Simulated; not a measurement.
# The substitutional impurity C_Zn in ZnO (P6_3mc) at charge 0

Wanted: the geometry of C_Zn at charge 0 in ZnO (P6_3mc), and the states that it brings. We take a cell of 72 host atoms with 1 Zn taken out and 1 C put in.

Method: plane-wave PAW DFT, r2SCAN; relaxation and single points of a defect supercell.

## Step 1: Set-up

The cell holds 72 atoms: 35 Zn, 36 O and 1 C. Cell: a = 9.705 Å, b = 9.705 Å, c = 10.424 Å, α = 90.0°, β = 90.0°, γ = 120.0°. It derives from ZnO (space group P6_3mc). Nearest the centre at fractional (0.444, 0.556, 0.500): C38 at 0.00 Å, O11 at 1.97 Å, O43 at 1.97 Å, O35 at 1.97 Å, O40 at 1.98 Å, Zn9 at 3.21 Å, Zn41 at 3.21 Å, Zn13 at 3.21 Å.

Structure file:

```xyz
72
Lattice="9.7047 0.0000 0.0000 -4.8523 8.4045 0.0000 0.0000 0.0000 10.4244" Properties=species:S:1:pos:R:3 pbc="T T T"
Zn    1.6174    0.9338    2.6083
Zn    0.0000    1.8677    0.0022
O     1.6174    0.9338    4.5862
O     0.0000    1.8677    1.9801
Zn    1.6174    0.9338    7.8205
Zn    0.0000    1.8677    5.2144
O     1.6174    0.9338    9.7984
O     0.0000    1.8677    7.1923
Zn    0.0000    3.7353    2.6083
Zn   -1.6174    4.6692    0.0022
O     0.0000    3.7353    4.5862
O    -1.6174    4.6692    1.9801
Zn    0.0000    3.7353    7.8205
Zn   -1.6174    4.6692    5.2144
O     0.0000    3.7353    9.7984
O    -1.6174    4.6692    7.1923
Zn   -1.6174    6.5368    2.6083
Zn   -3.2349    7.4707    0.0022
O    -1.6174    6.5368    4.5862
O    -3.2349    7.4707    1.9801
Zn   -1.6174    6.5368    7.8205
Zn   -3.2349    7.4707    5.2144
O    -1.6174    6.5368    9.7984
O    -3.2349    7.4707    7.1923
Zn    4.8523    0.9338    2.6083
Zn    3.2349    1.8677    0.0022
O     4.8523    0.9338    4.5862
O     3.2349    1.8677    1.9801
Zn    4.8523    0.9338    7.8205
Zn    3.2349    1.8677    5.2144
O     4.8523    0.9338    9.7984
O     3.2349    1.8677    7.1923
Zn    3.2349    3.7353    2.6083
Zn    1.6174    4.6692    0.0022
O     3.2349    3.7353    4.5862
O     1.6174    4.6692    1.9801
Zn    3.2349    3.7353    7.8205
C     1.6174    4.6692    5.2144
O     3.2349    3.7353    9.7984
O     1.6174    4.6692    7.1923
Zn    1.6174    6.5368    2.6083
Zn    0.0000    7.4707    0.0022
O     1.6174    6.5368    4.5862
O     0.0000    7.4707    1.9801
Zn    1.6174    6.5368    7.8205
Zn    0.0000    7.4707    5.2144
O     1.6174    6.5368    9.7984
O     0.0000    7.4707    7.1923
Zn    8.0872    0.9338    2.6083
Zn    6.4698    1.8677    0.0022
O     8.0872    0.9338    4.5862
O     6.4698    1.8677    1.9801
Zn    8.0872    0.9338    7.8205
Zn    6.4698    1.8677    5.2144
O     8.0872    0.9338    9.7984
O     6.4698    1.8677    7.1923
Zn    6.4698    3.7353    2.6083
Zn    4.8523    4.6692    0.0022
O     6.4698    3.7353    4.5862
O     4.8523    4.6692    1.9801
Zn    6.4698    3.7353    7.8205
Zn    4.8523    4.6692    5.2144
O     6.4698    3.7353    9.7984
O     4.8523    4.6692    7.1923
Zn    4.8523    6.5368    2.6083
Zn    3.2349    7.4707    0.0022
O     4.8523    6.5368    4.5862
O     3.2349    7.4707    1.9801
Zn    4.8523    6.5368    7.8205
Zn    3.2349    7.4707    5.2144
O     4.8523    6.5368    9.7984
O     3.2349    7.4707    7.1923
```

The host's dielectric constants go in as inputs: (5.30, 5.30, 5.34) for the electrons alone, (10.07, 10.07, 10.93) with the ions, from a response run on this crystal (DFPT, PBEsol) at that run's own cell.

The cell's shortest repeat is 9.7 Å.

## Step 2: Relaxing the atoms, r2SCAN

Each atom starts 0.05 Å or so off its site in a random direction: a symmetric start keeps its symmetry, and would miss off-centre moves and Jahn–Teller distortions. Forces are taken at one point at (¼, ¼, ¼).

q0.relax/input.yaml reads:

```yaml
crystal:
  lattice:
    - [3.23489549, 0.0, 0.0]
    - [-1.61744775, 2.80150168, 0.0]
    - [0.0, 0.0, 5.2122085]
  atoms:
    - { symbol: Zn, position: [0.66666667, 0.33333333, 0.50041752] }
    - { symbol: Zn, position: [0.33333333, 0.66666667, 0.00041752] }
    - { symbol: O, position: [0.66666667, 0.33333333, 0.87989248] }
    - { symbol: O, position: [0.33333333, 0.66666667, 0.37989248] }
  supercell: [3, 3, 2]
  defects: [{ substitution: { at: 37, symbol: C } }]
basis:
  ecutwfc: 500
  xc_grid: 2
hamiltonian:
  xc: r2scan
  pseudopotentials: { kind: paw, paw: { folder: soft_1 } }
kpoints:
  mp_grid: { grid: [1, 1, 1], shift: [0.25, 0.25, 0.25] }
scf:
  occupations: { method: fixed }
  max_iter: 80
output:
  forces: true
  charged_corrections: { epsilon: [5.3, 5.3, 5.34], static_epsilon: [10.07, 10.07, 10.93] }
relax:
  f_tol: 0.02
  max_steps: 80
  random_displacement: { amplitude: 0.05, seed: 2532 }
checkpoint:
  write: "../q0.relax.run"
  compress: false
  write_wavefunctions: true
  write_every: 100000
```

Started as:

```console
> dft run input.yaml --threads 4 --pin off --max-ram 15073MiB --backend cpu --events-out ev --progress --plain --runs-dir out
```

Numbers of over 12 decimals in the logs are rounded to 6 here.

Output:

```text
[... repeated set-up lines and file paths are left out, and long positions are rounded to six places ...]
Engine: dft, aarch64-unknown-linux-gnu
Pseudopotentials: kind: paw
Pseudopotential: Zn, paw, valence charge 12, recommended cutoff 500 eV (meta_gga), soft_1/Zn.paw
Pseudopotential: O, paw, valence charge 6, recommended cutoff 500 eV (meta_gga), soft_1/O.paw
Pseudopotential: C, paw, valence charge 4, recommended cutoff 500 eV (meta_gga), soft_1/C.paw
Functional definition: r2SCAN
  parameter k0 = 0.174
  parameter k1 = 0.065
  parameter a1 = 4.9479
  exchange = r2scan_x(k0 = k0, k1 = k1, a1 = a1)
  correlation = r2scan_c
Crystal: 72 atoms, lattice volume = 850.248 Å³
Basis set: ecut = 500 eV, 21561 PW (Γ), exchange–correlation on 144×144×160 points (8 copies of the dense FFT grid, shifted against one another)
Bands: 392, of which v1, the nominal top of the filled ones, is band 320 counted from 1 (319 counted from 0)
Symmetry: 1 space group operations
k-points: 1
Non-local potential: Zn, projectors of the file, l = 0: 2, l = 1: 2, l = 2: 3, l = 3: 1
Non-local potential: O, projectors of the file, l = 0: 2, l = 1: 2, l = 2: 1
Non-local potential: C, projectors of the file, l = 0: 2, l = 1: 2, l = 2: 1
PAW form: soft (Blöchl's): semilocal exchange-correlation on the pseudo side does not see the compensation charge
PAW frozen core: Zn, regenerated for the run's functional (the file was generated under x = pbe(κ = 0.804, μ = 0.219515), c = pbe(β = 0.066725))
PAW frozen core: O, regenerated for the run's functional (the file was generated under x = pbe(κ = 0.804, μ = 0.219515), c = pbe(β = 0.066725))
PAW frozen core: C, regenerated for the run's functional (the file was generated under x = pbe(κ = 0.804, μ = 0.219515), c = pbe(β = 0.066725))
PAW one-centre angular grid: Zn, 590 points (default); XC on 160 Gauss nodes
PAW one-centre angular grid: O, 302 points (default); XC on 160 Gauss nodes
PAW one-centre angular grid: C, 302 points (default); XC on 219 of its mesh's 2255 points in the sphere
Initial density: superposition of atomic densities (chi_scale 0.1, normalization cell, long waves kept (reshape's long-wave potential 0.43 eV rms))
Initial wavefunctions: pseudopotential atomic-orbital guess
Functional: x = r2scan, c = r2scan; τ floored in thin density (d = 2e-4 eV/Å³)
SCF iter   1: F=—  HF=-137156.064268 eV  |F-HF|=—  |Δ(HF+E_count)|=         —  Δρ=1.28e-1  dr2=9.39e1  dr2_τ=1.91e0  ethr=3.10e-3  ⟨swp⟩=5.0  Hψ=1431  notcnv=0  defer=69
preconditioner: auto → Resta (q_TF=auto, 2.602 Å⁻¹)  ε∞=5.7  [insulator: Δε(μ)=0.581 eV  Ē_g=14.820 eV  n_scr=242 (ndim 8)  ℏωp=32.2 eV  f_vac=0.000  ε∞_Penn≈5.7]
SCF iter   2: F=—  HF=-137135.596773 eV  |F-HF|=—  |Δ(HF+E_count)|=    2.05e1  Δρ=3.26e-2  dr2=7.55e0  dr2_τ=6.17e-1  ethr=3.10e-3  ⟨swp⟩=3.0  Hψ=723  notcnv=0  defer=69
SCF iter   3: F=—  HF=-137134.447534 eV  |F-HF|=—  |Δ(HF+E_count)|=    1.15e0  Δρ=2.20e-2  dr2=3.38e0  dr2_τ=1.14e-1  ethr=1.18e-3  ⟨swp⟩=2.0  Hψ=721  notcnv=0  defer=66
SCF iter   4: F=—  HF=-137134.441103 eV  |F-HF|=—  |Δ(HF+E_count)|=   6.43e-3  Δρ=8.34e-3  dr2=4.00e-1  dr2_τ=3.37e-2  ethr=5.28e-4  ⟨swp⟩=2.0  Hψ=714  notcnv=0  defer=69
SCF iter   5: F=—  HF=-137134.621738 eV  |F-HF|=—  |Δ(HF+E_count)|=   1.81e-1  Δρ=4.44e-3  dr2=1.19e-1  dr2_τ=9.76e-3  ethr=6.25e-5  ⟨swp⟩=3.0  Hψ=617  notcnv=0  defer=70
SCF iter   6: F=—  HF=-137134.645251 eV  |F-HF|=—  |Δ(HF+E_count)|=   2.35e-2  Δρ=2.92e-3  dr2=5.24e-2  dr2_τ=4.28e-3  ethr=1.85e-5  ⟨swp⟩=3.0  Hψ=619  notcnv=0  defer=70
SCF iter   7: F=—  HF=-137134.633787 eV  |F-HF|=—  |Δ(HF+E_count)|=   1.15e-2  Δρ=5.57e-4  dr2=1.80e-3  dr2_τ=8.63e-5  ethr=8.18e-6  ⟨swp⟩=2.0  Hψ=714  notcnv=0  defer=70
SCF iter   8: F=—  HF=-137134.636460 eV  |F-HF|=—  |Δ(HF+E_count)|=   2.67e-3  Δρ=3.41e-4  dr2=8.55e-4  dr2_τ=8.55e-5  ethr=2.82e-7  ⟨swp⟩=2.0  Hψ=651  notcnv=0  defer=70
SCF iter   9: F=—  HF=-137134.636373 eV  |F-HF|=—  |Δ(HF+E_count)|=   8.67e-5  Δρ=1.42e-4  dr2=1.78e-4  dr2_τ=1.36e-5  ethr=1.34e-7  ⟨swp⟩=2.0  Hψ=649  notcnv=0  defer=70
SCF iter  10: F=—  HF=-137134.636359 eV  |F-HF|=—  |Δ(HF+E_count)|=   1.41e-5  Δρ=4.15e-5  dr2=1.21e-5  dr2_τ=7.62e-7  ethr=2.78e-8  ⟨swp⟩=2.0  Hψ=646  notcnv=0  defer=70
SCF iter  11: F=-137134.636357 eV  HF=-137134.636361 eV  |F-HF|=4.19e-6  |Δ(HF+E_count)|=   1.83e-6  Δρ=2.76e-5  dr2=5.70e-6  dr2_τ=5.21e-7  ethr=1.56e-9  ⟨swp⟩=4.0  Hψ=1126  notcnv=0
SCF 1 converged in 11 iterations: F = -137134.636357 eV  dr2 = 5.70e-6
  greatest PAW one-centre occupation: 0.987 electrons in one spin orbital (limit 2), on the Zn atom at site 12 (counted from 0), in its partial waves of l = 2
relax step   1: F+E_penalty+E_count = -137134.63635697 eV  Δ(F+E_penalty+E_count) = +0.000e0 eV  max|allowed force component| = 1.058e0 eV/Å  Δτ_max = 0.0000 Å  (11 SCF iters, dr2 threshold 1.00e-5 eV, accepted)
[... the SCF cycles and remarks between the steps are left out from here to the last step ...]
relax step   2: F+E_penalty+E_count = -137135.27741624 eV  Δ(F+E_penalty+E_count) = -6.411e-1 eV  max|allowed force component| = 7.009e-1 eV/Å  Δτ_max = 0.0408 Å  (6 SCF iters, dr2 threshold 6.99e-5 eV, accepted)
relax step   3: F+E_penalty+E_count = -137135.72375169 eV  Δ(F+E_penalty+E_count) = -4.463e-1 eV  max|allowed force component| = 4.216e-1 eV/Å  Δτ_max = 0.0669 Å  (7 SCF iters, dr2 threshold 3.07e-5 eV, accepted)
relax step   4: F+E_penalty+E_count = -137135.82454485 eV  Δ(F+E_penalty+E_count) = -1.008e-1 eV  max|allowed force component| = 8.315e-1 eV/Å  Δτ_max = 0.0736 Å  (6 SCF iters, dr2 threshold 6.43e-5 eV, accepted)
relax step   5: F+E_penalty+E_count = -137136.29989313 eV  Δ(F+E_penalty+E_count) = -4.753e-1 eV  max|allowed force component| = 1.895e0 eV/Å  Δτ_max = 0.1972 Å  (7 SCF iters, dr2 threshold 1.00e-4 eV, accepted)
relax step   6: F+E_penalty+E_count = -137136.77495123 eV  Δ(F+E_penalty+E_count) = -4.751e-1 eV  max|allowed force component| = 1.557e0 eV/Å  Δτ_max = 0.1945 Å  (7 SCF iters, dr2 threshold 1.00e-4 eV, accepted)
relax step   7: F+E_penalty+E_count = -137137.17910151 eV  Δ(F+E_penalty+E_count) = -4.042e-1 eV  max|allowed force component| = 8.363e-1 eV/Å  Δτ_max = 0.0948 Å  (7 SCF iters, dr2 threshold 1.00e-4 eV, accepted)
relax step   8: F+E_penalty+E_count = -137137.32466258 eV  Δ(F+E_penalty+E_count) = -1.456e-1 eV  max|allowed force component| = 8.347e-1 eV/Å  Δτ_max = 0.2000 Å  (7 SCF iters, dr2 threshold 1.00e-4 eV, accepted)
[...]
relax step  26: F+E_penalty+E_count = -137138.17659906 eV  Δ(F+E_penalty+E_count) = -1.071e-1 eV  max|allowed force component| = 1.743e0 eV/Å  Δτ_max = 0.1919 Å  (7 SCF iters, dr2 threshold 1.00e-4 eV, accepted)
relax step  27: F+E_penalty+E_count = -137138.26782850 eV  Δ(F+E_penalty+E_count) = -9.123e-2 eV  max|allowed force component| = 1.029e0 eV/Å  Δτ_max = 0.1370 Å  (7 SCF iters, dr2 threshold 1.00e-4 eV, accepted)
relax step  28: F+E_penalty+E_count = -137138.27824671 eV  Δ(F+E_penalty+E_count) = -1.042e-2 eV  max|allowed force component| = 6.985e-1 eV/Å  Δτ_max = 0.1265 Å  (6 SCF iters, dr2 threshold 1.00e-4 eV, accepted)
relax step  29: F+E_penalty+E_count = -137138.09562780 eV  Δ(F+E_penalty+E_count) = +1.826e-1 eV  max|allowed force component| = 1.581e0 eV/Å  Δτ_max = 0.2000 Å  (7 SCF iters, dr2 threshold 1.00e-4 eV, rejected (line search))
relax step  30: F+E_penalty+E_count = -137138.31410291 eV  Δ(F+E_penalty+E_count) = -3.586e-2 eV  max|allowed force component| = 2.230e-1 eV/Å  Δτ_max = 0.0794 Å  (11 SCF iters, accepted)
relax step  31: F+E_penalty+E_count = -137138.32107574 eV  Δ(F+E_penalty+E_count) = -6.973e-3 eV  max|allowed force component| = 1.267e-1 eV/Å  Δτ_max = 0.0266 Å  (7 SCF iters, dr2 threshold 5.06e-6 eV, accepted)
relax step  32: F+E_penalty+E_count = -137138.32236015 eV  Δ(F+E_penalty+E_count) = -1.284e-3 eV  max|allowed force component| = 2.450e-2 eV/Å  Δτ_max = 0.0151 Å  (6 SCF iters, dr2 threshold 1.64e-6 eV, accepted)
relax step  33: F+E_penalty+E_count = -137138.32235564 eV  Δ(F+E_penalty+E_count) = +4.510e-6 eV  max|allowed force component| = 5.371e-2 eV/Å  Δτ_max = 0.0045 Å  (7 SCF iters, rejected (line search))
relax step  34: F+E_penalty+E_count = -137138.32236047 eV  Δ(F+E_penalty+E_count) = -3.256e-7 eV  max|allowed force component| = 2.424e-2 eV/Å  Δτ_max = 0.0000 Å  (7 SCF iters, accepted)
relax step  35: F+E_penalty+E_count = -137138.32235880 eV  Δ(F+E_penalty+E_count) = +1.673e-6 eV  max|allowed force component| = 5.396e-2 eV/Å  Δτ_max = 0.0045 Å  (7 SCF iters, rejected (line search))
SCF iter   1: F=—  HF=-137138.321584 eV  |F-HF|=—  |Δ(HF+E_count)|=         —  Δρ=2.38e-4  dr2=2.15e-4  dr2_τ=1.20e-3  ethr=3.60e-7  ⟨swp⟩=5.0  Hψ=1102  notcnv=0  defer=70
SCF iter   2: F=—  HF=-137138.321778 eV  |F-HF|=—  |Δ(HF+E_count)|=   1.94e-4  Δρ=1.23e-4  dr2=5.03e-5  dr2_τ=1.98e-6  ethr=3.35e-8  ⟨swp⟩=2.0  Hψ=747  notcnv=0  defer=68
SCF iter   3: F=—  HF=-137138.322470 eV  |F-HF|=—  |Δ(HF+E_count)|=   6.92e-4  Δρ=2.91e-5  dr2=4.63e-6  dr2_τ=6.53e-7  ethr=7.86e-9  ⟨swp⟩=3.0  Hψ=648  notcnv=0  defer=65
SCF iter   4: F=—  HF=-137138.322470 eV  |F-HF|=—  |Δ(HF+E_count)|=   2.20e-7  Δρ=9.46e-6  dr2=6.52e-7  dr2_τ=7.45e-8  ethr=7.23e-10  ⟨swp⟩=3.0  Hψ=648  notcnv=0  defer=65
SCF iter   5: F=—  HF=-137138.322470 eV  |F-HF|=—  |Δ(HF+E_count)|=   7.73e-8  Δρ=3.56e-6  dr2=1.10e-7  dr2_τ=5.00e-9  ethr=1.56e-11  ⟨swp⟩=5.0  Hψ=1639  notcnv=0
SCF iter   6: F=-137138.322470 eV  HF=-137138.322470 eV  |F-HF|=3.29e-8  |Δ(HF+E_count)|=   2.33e-8  Δρ=2.24e-6  dr2=2.85e-8  dr2_τ=1.23e-9  ethr=1.56e-11  ⟨swp⟩=4.0  Hψ=1320  notcnv=0
SCF 36 converged in 6 iterations: F = -137138.322470 eV  dr2 = 2.85e-8
relax step  36: F+E_penalty+E_count = -137138.32247034 eV  Δ(F+E_penalty+E_count) = -1.099e-4 eV  max|allowed force component| = 1.513e-2 eV/Å  Δτ_max = 0.0022 Å  (6 SCF iters, accepted)
NSCF: frozen V_eff on 1 k-points
the band table was solved once a step of the walk had ended and its energy, with any forces and stress, was formed, with the checks that follow a solve (1526 applications of the Hamiltonian). They found nothing against the state; [...]
iter 1 solved again at ethr=4.47e-12 eV; its pass at ethr=3.10e-3 eV (dr2=2.86e-8 eV) is discarded
SCF iter   1: F=—  HF=-137138.322470 eV  |F-HF|=—  |Δ(HF+E_count)|=         —  Δρ=2.24e-6  dr2=2.85e-8  dr2_τ=1.23e-9  ethr=4.47e-12  ⟨swp⟩=3.0  Hψ=1408  notcnv=0
SCF iter   2: F=-137138.322470 eV  HF=-137138.322470 eV  |F-HF|=2.91e-9  |Δ(HF+E_count)|=   9.05e-9  Δρ=8.31e-7  dr2=7.03e-9  dr2_τ=2.85e-10  ethr=4.45e-12  ⟨swp⟩=4.0  Hψ=1320  notcnv=0
SCF 37 converged in 2 iterations: F = -137138.322470 eV  dr2 = 7.03e-9
NSCF: frozen V_eff on 1 k-points
the band table was solved once a step of the walk had ended and its energy, with any forces and stress, was formed, with the checks that follow a solve (1110 applications of the Hamiltonian). They found nothing against the state; [...]
SCF converged after 2 iterations
Free energy (F): -137138.322470 eV
Harris-Foulkes:  -137138.322470 eV  (|F-HF|=2.91e-9)
Internal energy: -137138.322470 eV  (E = F + TS)
E sigma→0 (E₀):  -137138.322470 eV
Fermi energy:    7.211220 eV
--- Per-component energies (eV) ---
  E_band       = 709.740504
  E_kinetic    = 11275.807541
  E_local      = -79058.939273  (includes V_loc(G=0)·N_el)
  E_nonlocal   = 31000.850171
  E_hartree    = 29844.581708
  E_xc         = -5018.798351
  E_vxc        = -5495.774525  (∫ρ·V_xc dr)
  E_paw        = -73184.320384  (= ΣΔE_a)
  E_vpaw       = -17026.133007  (= ΣTr[D̂ρ^β])
  E_aug_tail   = 0.011698  (compensation charges beyond the density's cutoff)
  E_vtau       = 324.754301  (kinetic-family band-sum trace: ∫τ·v_τ [+ j·A + Jᵃ·Aᵃ] dr)
  E_ewald      = -51989.949337
  E_core_change = -7.566245  (= ΣΔE_core)
  E_smearing   = -0.000000  (= −TS)
  E_closure    = -0.000000  (closes the sum)
  Σ components = -137138.322470   (vs F -137138.322470, Δ=0.00e0)
--- Forces (eV/Å), atoms counted from 1 ---
  atom   1  Zn     0.00002801     0.00053033    -0.00051249
  atom   2  Zn    -0.00015025     0.00006007    -0.00139699
  [... 6 atoms left out ...]
  atom   9  Zn     0.00096513    -0.00098071    -0.00075485
  [... 1 atom left out ...]
  atom  11  O      0.00804400    -0.01290204     0.01519068
  [... 1 atom left out ...]
  atom  13  Zn     0.00054725     0.00017215     0.00065792
  [... 19 atoms left out ...]
  atom  33  Zn     0.00005099     0.00035524     0.00016778
  [... 1 atom left out ...]
  atom  35  O     -0.00083743     0.00034816     0.00180088
  [... 2 atoms left out ...]
  atom  38  C     -0.00923115     0.01179266    -0.01128925
  [... 1 atom left out ...]
  atom  40  O     -0.00217278    -0.00006938    -0.00397025
  atom  41  Zn     0.00009785     0.00018623    -0.00078490
  [... 1 atom left out ...]
  atom  43  O     -0.00047361     0.00080005     0.00087052
  [... 1 atom left out ...]
  atom  45  Zn     0.00054323     0.00023155     0.00022038
  [... 27 atoms left out ...]
  max |Σ_I F_I| component: 2.56e-3 eV/Å
--- Band table (eV) ---
  k-point 0: bands = ["-16.1351", "-13.9062", "-12.2736", "-12.1520", [... 384 left out ...] "17.4802", "17.5518", "17.6027", "17.6811"]
--- Relaxed structure (36 steps of the walk, 32 accepted, 0 SCFs on fresh bases) ---
  F+E_penalty+E_count = -137138.32247034 eV   max|allowed force component| = 1.513e-2 eV/Å
  atoms:
    - { symbol: Zn, position: [0.229004, 0.113504, 0.249993] }
    - { symbol: Zn, position: [0.107836, 0.218316, 0.006771] }
    [... 6 atoms left out ...]
    - { symbol: Zn, position: [0.238601, 0.458013, 0.248102] }
    [... 1 atom left out ...]
    - { symbol: O, position: [0.305324, 0.547743, 0.453908] }
    [... 1 atom left out ...]
    - { symbol: Zn, position: [0.188798, 0.422508, 0.761788] }
    [... 19 atoms left out ...]
    - { symbol: Zn, position: [0.558621, 0.446271, 0.255065] }
    [... 1 atom left out ...]
    - { symbol: O, position: [0.560019, 0.439020, 0.437337] }
    [... 2 atoms left out ...]
    - { symbol: C, position: [0.317516, 0.459342, 0.537909] }
    [... 1 atom left out ...]
    - { symbol: O, position: [0.401395, 0.528223, 0.646756] }
    - { symbol: Zn, position: [0.565907, 0.783014, 0.255089] }
    [... 1 atom left out ...]
    - { symbol: O, position: [0.592889, 0.827324, 0.431651] }
    [... 1 atom left out ...]
    - { symbol: Zn, position: [0.548668, 0.773203, 0.731242] }
    [... 27 atoms left out ...]
```

Run time: 20 min. Hardware: 4 threads of Arm Neoverse V1, shared host; peak memory 2.8 GiB; 79 min of CPU time.

Step by step (22 of 36):

```
step  energy less that of the first step (eV)  largest force component (eV/Å)
   1                                   0.0000                          1.0576
   3                                  -1.0874                          0.4216
   4                                  -1.1882                          0.8315
   6                                  -2.1386                          1.5567
   8                                  -2.6883                          0.8347
   9                                  -2.8626                          0.2650
  11                                  -3.0505                          1.0042
  13                                  -3.1437                          0.1891
  14                                  -3.1769                          0.4332
  16                                  -3.2266                          0.0908
  18                                  -3.2514                          0.1911
  19                                  -3.2488                          0.2872
  21                                  -3.2668                          0.0659
  23                                  -3.2728                          0.0588
  24                                  -3.3133                          0.6519
  26                                  -3.5402                          1.7428
  28                                  -3.6419                          0.6985
  29                                  -3.4593                          1.5805
  31                                  -3.6847                          0.1267
  33                                  -3.6860                          0.0537
  34                                  -3.6860                          0.0242
  36                                  -3.6861                          0.0151
```

Relaxation steps 19, 29, 33, 35 were tried and not accepted.

The atoms that moved most (Å, from the sites as typed, ahead of the random displacement, the mean shift of all atoms taken out):

```
atom      dx      dy      dz  length
 C38  -0.766  -0.808   0.389   1.180
 O11   0.304   0.869   0.142   0.931
 O40  -0.287  -0.229  -0.454   0.584
 O43   0.120   0.417  -0.090   0.443
Zn13  -0.219  -0.184   0.117   0.309
 Zn6   0.239   0.057   0.174   0.301
 O51   0.216   0.198   0.065   0.300
  O8  -0.042  -0.153   0.184   0.243
```

The largest force component ends at 0.0151 eV/Å, within the tolerance of 0.02 eV/Å. The energy fell by 3.69 eV, counted from the randomly displaced start.

Neighbours of C38 at the end:

```
atom  distance (Å)
 O11         1.272
 O40         1.361
 Zn6         2.042
Zn13         2.586
 O35         2.672
Zn14         2.799
  O8         2.923
 O16         3.093
 Zn9         3.115
```

Among the atoms that came to bonding distance: O11–C38 1.27 Å (from 1.97); O40–C38 1.36 Å (from 1.98).

(Part 1 of 2 ends here.)

[Logs are printed without paths, hosts, clocks, repeated set-up lines and the standing remarks that a program may print on its own settings, such as how far it seeks lower states.]

[Hosts, paths, dates, database ids (printed as entryN), source tags and the programs' standing remarks are cut or masked in the printed files.]

[A defect's name tells the site on which it was built; relaxed atoms can leave that site.]

[For some hosts the program warned that the k-mesh of the response run may be too coarse for force constants and the static dielectric constant; such warnings are not shown here.]
